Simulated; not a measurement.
# KTaO3: what the settings do to the optical spectrum

Aim: to see which settings the spectrum of KTaO3 depends on, and what each costs.

Calculated with an electronic-structure code; DFT, PBE, plane-wave PAW, default files, scalar-relativistic, independent-particle optical response without local fields.

### 1. Starting point

It takes space group Pm-3m (No. 221, cubic). Conventional cell: a = 3.988 Å, b = 3.988 Å, c = 3.988 Å, α = 90.00°, β = 90.00°, γ = 90.00°. Nearest to Ta lie 6 O at 1.99 Å. K has 12 O at 2.82 Å nearest. Nearest to O lie 2 Ta at 1.99 Å and 4 K at 2.82 Å. Farther neighbours and most contacts between anions are not listed.

### 2. Spectrum

The spectrum is a sum over vertical transitions between filled and empty bands at the fixed density, so many empty bands are needed.

input.yaml reads:

```yaml
crystal:
  lattice:
    - [3.9883, 0.0, 0.0]
    - [0.0, 3.9883, 0.0]
    - [0.0, 0.0, 3.9883]
  atoms:
    - { symbol: Ta, position: [0.0, 0.0, 0.0] }
    - { symbol: K, position: [0.5, 0.5, 0.5] }
    - { symbol: O, position: [0.0, 0.0, 0.5] }
    - { symbol: O, position: [0.0, 0.5, 0.0] }
    - { symbol: O, position: [0.5, 0.0, 0.0] }
kpoints:
  mp_grid: { grid: [6, 6, 6] }
scf:
  occupations: { method: fixed }
hamiltonian:
  xc: pbe
  pseudopotentials: { kind: paw }
output:
  optics:
    e_range: [0, 30]
    de: 0.05
    sigma: 0.1
    nscf_kmesh: { grid: [6, 6, 6] }
    bands: auto
```

Started as:

```
> dft run input.yaml --threads 2 --pin off --max-ram 5120MiB --backend cpu --events-out ev --progress --plain --runs-dir out
```

Numbers of over 12 decimals in the logs are rounded to 6 here.

Output:

```text
[...]
Crystal: 5 atoms, lattice volume = 63.440 Å³
Basis set: ecut = 420 eV, 1237 PW (Γ)
Bands: 25, of which v1, the nominal top of the filled ones, is band 20 counted from 1 (19 counted from 0)
[...]
Space group: Pm-3m (ITA 221), of the structure as read, at distance tolerance 4.0e-5 Å
k-points: 20 of 216
[...]
preconditioner: auto → Resta (q_TF=auto, 2.526 Å⁻¹)  ε∞=4.7  [insulator: Δε(μ)=2.213 eV  Ē_g=13.247 eV  n_scr=18 (ndim 8)  ℏωp=25.5 eV  f_vac=0.012  ε∞_Penn≈4.7]
[...]
SCF 1 converged in 8 iterations: F = -13178.201155 eV  dr2 = 4.25e-13
[...]
SCF converged after 8 iterations
Free energy (F): -13178.201155 eV
[...]
Fermi energy:    8.789519 eV
[...]
(head of the table of spectra)
# eps_inf(xx yy zz) = 5.460535 5.460535 5.460535
# eps_inf_bands = all
# eps_inf_summed_bands(xx yy zz) = 5.441810 5.441810 5.441810
# eps_inf_completed(xx yy zz) = 5.460535 5.460535 5.460535
# k_sum = mesh_cells
# eps2_relative_error = 0.0019
# eps_inf_relative_error = 0.0037
# f_sum_n_eff(xx yy zz) = 32.427456 32.427456 32.427456 of n_electrons = 40.000000
# f_sum_n_eff_momentum_only(xx yy zz) = 28.580768 28.580768 28.580768
# n_bands = 89
# n_bands_set_by = photon_energy
# valid_up_to_ev = 51.296507
# evaluated_top_ev = 122.800000
# all_electron_strengths = true
# band_completion = completed
# lanczos_steps = 6
# wanted_up_to_ev = 40.750000
# change_inside_cells = 0.0002 (estimated)
```

Elapsed: 26 s, on 2 threads of Arm Neoverse V2, shared host; peak memory 0.78 GiB.

This step gave:

* electronic dielectric constant ε∞, mean over x, y and z (by symmetry where fewer were run): 5.461
* absorption onset, first axis (α over 10⁴ cm⁻¹, or the direct gap if that lies higher): 2.832 eV
* main peak of Im epsilon, first axis: 6.103 eV
* photocurrent from vertical transitions in a film 500 nm thick on a perfect mirror (two passes), AM1.5G, no front reflection, all carriers collected: 2.773 mA/cm²
* least direct gap on the mesh: 2.832 eV
* bands summed: 89
* spectra valid up to: 51.2965 eV
* program's estimate of the k-sum error in Im epsilon: 0.19 %
* electrons in the f-sum: 32.43

The Im ε, any direction has structure finer than the step of the table below, so its rows give means over 1 eV, whole bins alone (the curve runs from 0 to 30 eV). Peaks (eV: height): 6.1: 7.10, 9.3: 5.89, 20.9: 3.18, 22.1: 4.95.

The Im ε, any direction by photon energy; means over each step:

photon energy (eV), Im ε, any direction and a bar:
```
        2       0.00 
        3       1.79 ##########
        4       4.87 ###########################
        5       5.40 ##############################
        6       5.43 ##############################
        7       0.53 ###
        8       2.17 ############
        9       4.05 ######################
       10       4.83 ###########################
       11       2.59 ##############
       12       2.18 ############
       13       2.24 ############
       14       1.75 ##########
       15       1.22 #######
       16       1.15 ######
       17       1.40 ########
       18       1.19 #######
       19       1.23 #######
       20       2.21 ############
       21       2.65 ###############
       22       3.72 #####################
       23       1.35 #######
       24       0.92 #####
       25       0.99 #####
       26       0.74 ####
       27       0.59 ###
       28       0.47 ###
       29       0.44 ##
```

### 3. Static response on the run's mesh, 7×7×7

Perturbation theory gives the static response with local fields and the functional's kernel, and it needs no empty bands.

This step: DFT, PBE, plane-wave PAW, default files, scalar-relativistic, static field response by perturbation theory with local fields.

input.yaml, the sections that differ from step 2:

```yaml
kpoints:
  mp_grid: { grid: [7, 7, 7] }
dielectric:
  field_mesh: kpoints
# crystal, scf, hamiltonian: as in step 2
# output: removed
```

Output:

```text
[...]
Crystal: 5 atoms, lattice volume = 63.440 Å³
Basis set: ecut = 420 eV, 1237 PW (Γ), exchange–correlation on 54×54×54 points (8 copies of the dense FFT grid, shifted against one another)
Bands: 25, of which v1, the nominal top of the filled ones, is band 20 counted from 1 (19 counted from 0)
[...]
k-points: 40 of 343 (irreducible under 8 space group operations, time reversal used)
[...]
SCF 1 converged in 7 iterations: F = -13178.200857 eV  dr2 = 1.65e-11
[...]
DFPT response loops at Γ: preconditioner auto → none (the input reference at scf.mixing.eps_inf says where Resta's filter doesn't serve); β = 0.50; Broyden in place of MSR1
SCF converged after 7 iterations
Free energy (F): -13178.200857 eV
[...]
Fermi energy:    8.730389 eV
[...]
ε∞ (high-frequency dielectric tensor):
[...]
```

The job ended after 10 s (2 threads; peak memory 0.49 GiB).

Read-outs, printed or worked out from the files:

```
electronic dielectric constant ε∞, mean over x, y and z (by symmetry where fewer were run) : 5.340
```

ε∞ with local fields:

```
5.34 0.00 0.00
0.00 5.34 0.00
0.00 0.00 5.34
```

Diagonal elements. Born, by row:

```csv
atom,Z*xx (e),Z*yy (e),Z*zz (e)
Ta1,8.708,8.708,8.708
K2,1.153,1.153,1.153
O3,-1.667,-1.667,-6.526
O4,-1.667,-6.526,-1.667
O5,-6.526,-1.667,-1.667
```

Mean Born charges are Ta +8.71, K +1.15 and O -3.29, against formal valences of +5, +1 and -2. That of Ta exceeds its valence by 74 %, the mark of charge moving along hybridised bonds as the atoms shift.

### 4. Bands for a narrow window

Transitions reach only as high as the empty bands summed, and the bands left out also lower the static response.

This step: DFT, PBE, plane-wave PAW, default files, scalar-relativistic, independent-particle optical response without local fields.

input.yaml, the sections that differ from step 3:

```yaml
kpoints:
  mp_grid: { grid: [6, 6, 6] }
output:
  optics:
    e_range: [0, 30]
    de: 0.05
    sigma: 0.1
    nscf_kmesh: { grid: [6, 6, 6] }
    bands: { spectra_wanted_up_to: 5 }
# crystal, scf, hamiltonian: as in step 3
# dielectric: removed
```

Output:

```text
[...]
Crystal: 5 atoms, lattice volume = 63.440 Å³
Basis set: ecut = 420 eV, 1237 PW (Γ)
Bands: 25, of which v1, the nominal top of the filled ones, is band 20 counted from 1 (19 counted from 0)
[...]
k-points: 20 of 216
[...]
SCF 1 converged in 8 iterations: F = -13178.201155 eV  dr2 = 4.25e-13
[...]
SCF converged after 8 iterations
Free energy (F): -13178.201155 eV
[...]
Fermi energy:    8.789519 eV
[...]
(head of the table of spectra)
# eps_inf(xx yy zz) = 5.459535 5.459535 5.459535
# eps_inf_bands = all
# eps_inf_summed_bands(xx yy zz) = 4.773658 4.773658 4.773658
# eps_inf_completed(xx yy zz) = 5.459535 5.459535 5.459535
# k_sum = mesh_cells
# eps2_relative_error = 0.0030
# eps_inf_relative_error = 0.0057
# f_sum_n_eff(xx yy zz) = 14.735363 14.735363 14.735363 of n_electrons = 40.000000
# f_sum_n_eff_momentum_only(xx yy zz) = 14.297024 14.297024 14.297024
# n_bands = 28
# n_bands_set_by = photon_energy
# valid_up_to_ev = 8.390847
# loss_band_truncation_warned_of = loss_summed_bands_xx loss_summed_bands_yy loss_summed_bands_zz
# evaluated_top_ev = 80.100000
# all_electron_strengths = true
# band_completion = completed
# lanczos_steps = 12
# wanted_up_to_ev = 5.000000
# change_inside_cells = 0.0013 (estimated)
```

Elapsed: 12 s, on 2 threads; peak memory 0.56 GiB.

Numbers from this step:

```
electronic dielectric constant ε∞, mean over x, y and z (by symmetry where fewer were run) : 5.460
bands summed                                                                               : 28
spectra valid up to                                                                        : 8.391 eV
program's estimate of the k-sum error in Im epsilon                                        : 0.3 %
electrons in the f-sum                                                                     : 14.74
```

The runs together. The Im ε by photon energy; read off at these points:

```csv
photon energy (eV),base run,bands for a narrow window
2.0,0,0
3.0,1.19,1.19
4.0,4.86,4.87
5.0,5.47,5.47
6.0,6.57,6.56
7.0,0.254,-
8.0,2.33,-
9.0,3.70,-
9.4,5.83,-
10.0,5.13,-
11.0,2.59,-
12.0,2.15,-
13.0,2.18,-
14.0,1.82,-
15.0,1.13,-
16.0,1.13,-
17.0,1.32,-
18.0,1.16,-
19.0,1.13,-
20.0,2.17,-
21.0,2.92,-
21.7,4.18,-
22.0,4.30,-
23.0,1.38,-
24.0,0.909,-
25.0,1.09,-
26.0,0.679,-
27.0,0.600,-
28.0,0.449,-
29.0,0.417,-
30.0,0.290,-
```

ε∞ stays at 5.46, the least direct gap stays at 2.83 eV and the onset stays at 2.83 eV, in 47 % of the base run's time. ε∞ holds because the program estimates the missing bands; the summed bands alone give 4.77 against 5.44.

### 5. Volume, -4 %

Deforming the cell changes overlaps and with them gaps and oscillator strengths.

input.yaml, the sections that differ from step 4:

```yaml
crystal:
  lattice:
    - [3.9343974464, 0.0, 0.0]
    - [0.0, 3.9343974464, 0.0]
    - [0.0, 0.0, 3.9343974464]
  atoms:
    - { symbol: Ta, position: [0.0, 0.0, 0.0] }
    - { symbol: K, position: [0.5, 0.5, 0.5] }
    - { symbol: O, position: [0.0, 0.0, 0.5] }
    - { symbol: O, position: [0.0, 0.5, 0.0] }
    - { symbol: O, position: [0.5, 0.0, 0.0] }
output:
  optics:
    e_range: [0, 30]
    de: 0.05
    sigma: 0.1
    nscf_kmesh: { grid: [6, 6, 6] }
    bands: auto
# kpoints, scf, hamiltonian: as in step 4
```

Output:

```text
[...]
Crystal: 5 atoms, lattice volume = 60.902 Å³
Basis set: ecut = 420 eV, 1213 PW (Γ)
Bands: 25, of which v1, the nominal top of the filled ones, is band 20 counted from 1 (19 counted from 0)
[...]
k-points: 20 of 216
[...]
SCF 1 converged in 8 iterations: F = -13178.043543 eV  dr2 = 4.58e-12
[...]
SCF converged after 8 iterations
Free energy (F): -13178.043543 eV
[...]
Fermi energy:    9.361328 eV
[...]
(head of the table of spectra)
# eps_inf(xx yy zz) = 5.383052 5.383052 5.383052
# eps_inf_bands = all
# eps_inf_summed_bands(xx yy zz) = 5.364775 5.364775 5.364775
# eps_inf_completed(xx yy zz) = 5.383052 5.383052 5.383052
# k_sum = mesh_cells
# eps2_relative_error = 0.0016
# eps_inf_relative_error = 0.0037
# f_sum_n_eff(xx yy zz) = 32.628289 32.628289 32.628289 of n_electrons = 40.000000
# f_sum_n_eff_momentum_only(xx yy zz) = 28.635024 28.635024 28.635024
# n_bands = 89
# n_bands_set_by = photon_energy
# valid_up_to_ev = 52.827066
# evaluated_top_ev = 123.950000
# all_electron_strengths = true
# band_completion = completed
# lanczos_steps = 6
# wanted_up_to_ev = 41.000000
# change_inside_cells = 0.0002 (estimated)
```

The job ended after 26 s (2 threads; peak memory 0.78 GiB; 51 s of CPU time).

Numbers from this step:

```
electronic dielectric constant ε∞, mean over x, y and z (by symmetry where fewer were run)                                                          : 5.383
absorption onset, first axis (α over 10⁴ cm⁻¹, or the direct gap if that lies higher)                                                               : 2.898 eV
main peak of Im epsilon, first axis                                                                                                                 : 6.439 eV
photocurrent from vertical transitions in a film 500 nm thick on a perfect mirror (two passes), AM1.5G, no front reflection, all carriers collected : 2.352 mA/cm²
least direct gap on the mesh                                                                                                                        : 2.898 eV
bands summed                                                                                                                                        : 89
spectra valid up to                                                                                                                                 : 52.8271 eV
program's estimate of the k-sum error in Im epsilon                                                                                                 : 0.16 %
electrons in the f-sum                                                                                                                              : 32.63
```

The atoms keep their fractional positions in the strained cell; they aren't relaxed.

The runs together. Table of Im ε by photon energy; read off at these points:

```csv
photon energy (eV),base run,"volume, -4 %"
2.50,0,0
3.00,1.19,0.629
3.50,4.67,3.82
4.00,4.86,4.48
4.50,5.05,4.71
5.00,5.47,5.34
5.50,5.48,5.20
6.00,6.57,5.40
6.10,7.10,5.53
6.50,1.93,6.64
7.00,0.254,0.860
7.50,0.793,0.196
8.00,2.33,0.968
8.50,2.60,2.40
9.00,3.70,2.77
9.35,5.89,3.86
9.50,5.50,4.47
9.80,5.28,6.08
10.00,5.13,5.66
10.50,3.51,4.87
11.00,2.59,2.89
11.50,2.18,2.71
12.00,2.15,2.22
12.50,2.05,2.40
13.00,2.18,2.12
13.50,2.21,2.85
14.00,1.82,2.20
14.50,1.24,1.55
15.00,1.13,1.09
15.50,1.30,1.25
16.00,1.13,1.26
16.50,1.59,1.16
17.00,1.32,1.25
17.50,1.35,1.35
18.00,1.16,1.35
18.50,1.16,1.21
19.00,1.13,1.35
19.50,1.59,1.51
20.00,2.17,1.95
20.50,2.83,2.98
20.90,3.18,3.11
21.00,2.92,3.24
21.50,2.85,2.52
21.70,4.18,3.60
22.00,4.30,3.34
22.10,4.95,4.00
22.50,2.12,3.01
23.00,1.38,1.43
23.50,1.01,1.01
24.00,0.909,0.844
24.50,0.959,0.868
25.00,1.09,0.927
25.50,0.905,1.02
26.00,0.679,0.864
26.50,0.758,0.743
27.00,0.600,0.740
27.50,0.501,0.585
28.00,0.449,0.487
28.50,0.552,0.450
29.00,0.417,0.522
29.50,0.320,0.449
30.00,0.290,0.329
```

ε∞ goes from 5.46 to 5.38, the least direct gap goes from 2.83 to 2.90 eV, the onset goes from 2.83 to 2.90 eV and the main peak goes from 6.10 to 6.44 eV, at about the same cost.

### 6. Spin-orbit coupling

Spin-orbit coupling splits p, d and f bands, most on heavy atoms, and doubles the states to solve for.

This step: DFT, PBE, plane-wave PAW, default files, with spin-orbit coupling, independent-particle optical response without local fields.

input.yaml reads:

```yaml
crystal:
  lattice:
    - [3.9883, 0.0, 0.0]
    - [0.0, 3.9883, 0.0]
    - [0.0, 0.0, 3.9883]
  atoms:
    - { symbol: Ta, position: [0.0, 0.0, 0.0] }
    - { symbol: K, position: [0.5, 0.5, 0.5] }
    - { symbol: O, position: [0.0, 0.0, 0.5] }
    - { symbol: O, position: [0.0, 0.5, 0.0] }
    - { symbol: O, position: [0.5, 0.0, 0.0] }
kpoints:
  mp_grid: { grid: [6, 6, 6] }
scf:
  occupations: { method: fixed }
hamiltonian:
  xc: pbe
  pseudopotentials: { kind: paw_fr }
magnetization:
  noncollinear: true
  spin_orbit: true
output:
  optics:
    e_range: [0, 15]
    de: 0.05
    sigma: 0.1
    nscf_kmesh: { grid: [6, 6, 6] }
    bands: { spectra_wanted_up_to: 15 }
```

Output:

```text
[...]
Crystal: 5 atoms, lattice volume = 63.440 Å³
Basis set: ecut = 420 eV, 1237 PW (Γ)
Bands: 50, of which v1, the nominal top of the filled ones, is band 40 counted from 1 (39 counted from 0)
[...]
k-points: 20 of 216
[...]
SCF 1 converged in 10 iterations: F = -13200.772715 eV  dr2 = 7.77e-12
[...]
SCF converged after 10 iterations
Magnetization: |M| = 0.0000 μB,  M = (+0.0000, +0.0000, +0.0000) μB
[...]
Free energy (F): -13200.772715 eV
[...]
Fermi energy:    8.792818 eV
[...]
(head of the table of spectra)
# eps_inf(xx yy zz) = 5.465465 5.465465 5.465465
# eps_inf_bands = all
# eps_inf_summed_bands(xx yy zz) = 5.353822 5.353822 5.353822
# eps_inf_completed(xx yy zz) = 5.465465 5.465465 5.465465
# k_sum = mesh_cells
# eps2_relative_error = 0.0019
# eps_inf_relative_error = 0.0041
# f_sum_n_eff(xx yy zz) = 25.950216 25.950216 25.950216 of n_electrons = 40.000000
# f_sum_n_eff_momentum_only(xx yy zz) = 24.348724 24.348724 24.348724
# n_bands = 88
# n_bands_set_by = photon_energy
# valid_up_to_ev = 23.688709
# evaluated_top_ev = 93.950000
# all_electron_strengths = true
# band_completion = completed
# lanczos_steps = 8
# wanted_up_to_ev = 15.000000
# change_inside_cells = 0.0017 (estimated)
```

Run time: 2.2 min. Hardware: 2 threads; peak memory 1.3 GiB; 4.3 min of CPU time.

This step gave:

```
electronic dielectric constant ε∞, mean over x, y and z (by symmetry where fewer were run)                                                          : 5.465
absorption onset, first axis (α over 10⁴ cm⁻¹, or the direct gap if that lies higher)                                                               : 2.718 eV
main peak of Im epsilon, first axis                                                                                                                 : 6.139 eV
centre of weight of the strongest loss peak in the window                                                                                           : 6.752 eV
photocurrent from vertical transitions in a film 500 nm thick on a perfect mirror (two passes), AM1.5G, no front reflection, all carriers collected : 3.984 mA/cm²
least direct gap on the mesh                                                                                                                        : 2.633 eV
bands summed                                                                                                                                        : 88
spectra valid up to                                                                                                                                 : 23.69 eV
program's estimate of the k-sum error in Im epsilon                                                                                                 : 0.19 %
electrons in the f-sum                                                                                                                              : 25.95
```

The runs together. Table of Im ε by photon energy; read off at these points:

```csv
photon energy (eV),base run,spin-orbit coupling
2.00,0,0
2.50,0,0.00255
3.00,1.19,1.42
3.50,4.67,4.45
4.00,4.86,4.86
4.50,5.05,5.19
5.00,5.47,5.37
5.50,5.48,5.46
6.00,6.57,5.92
6.10,7.10,6.30
6.15,6.94,6.39
6.50,1.93,2.32
7.00,0.254,0.403
7.50,0.793,0.705
8.00,2.33,2.32
8.50,2.60,2.56
9.00,3.70,3.73
9.35,5.89,5.12
9.50,5.50,5.42
10.00,5.13,5.18
10.50,3.51,3.62
11.00,2.59,2.56
11.50,2.18,2.22
12.00,2.15,2.18
12.50,2.05,2.07
13.00,2.18,2.27
13.50,2.21,2.19
14.00,1.82,1.76
14.50,1.24,1.26
15.00,1.13,1.16
15.50,1.30,-
16.00,1.13,-
16.50,1.59,-
17.00,1.32,-
17.50,1.35,-
18.00,1.16,-
18.50,1.16,-
19.00,1.13,-
19.50,1.59,-
20.00,2.17,-
20.50,2.83,-
20.90,3.18,-
21.00,2.92,-
21.50,2.85,-
21.70,4.18,-
22.00,4.30,-
22.10,4.95,-
22.50,2.12,-
23.00,1.38,-
23.50,1.01,-
24.00,0.909,-
24.50,0.959,-
25.00,1.09,-
25.50,0.905,-
26.00,0.679,-
26.50,0.758,-
27.00,0.600,-
27.50,0.501,-
28.00,0.449,-
28.50,0.552,-
29.00,0.417,-
29.50,0.320,-
30.00,0.290,-
```

ε∞ hardly moves (5.461 to 5.465), the least direct gap goes from 2.83 to 2.63 eV, the onset goes from 2.83 to 2.72 eV and the main peak goes from 6.10 to 6.14 eV, at 5.1 times the base run's time.

(Continued in part 2 of 2.)

[Logs are printed without paths, hosts, clocks, repeated set-up lines and the standing remarks that a program may print on its own settings, such as how far it seeks lower states.]

[Hosts, paths, dates, database ids (printed as entryN), source tags and the programs' standing remarks are cut or masked in the printed files.]
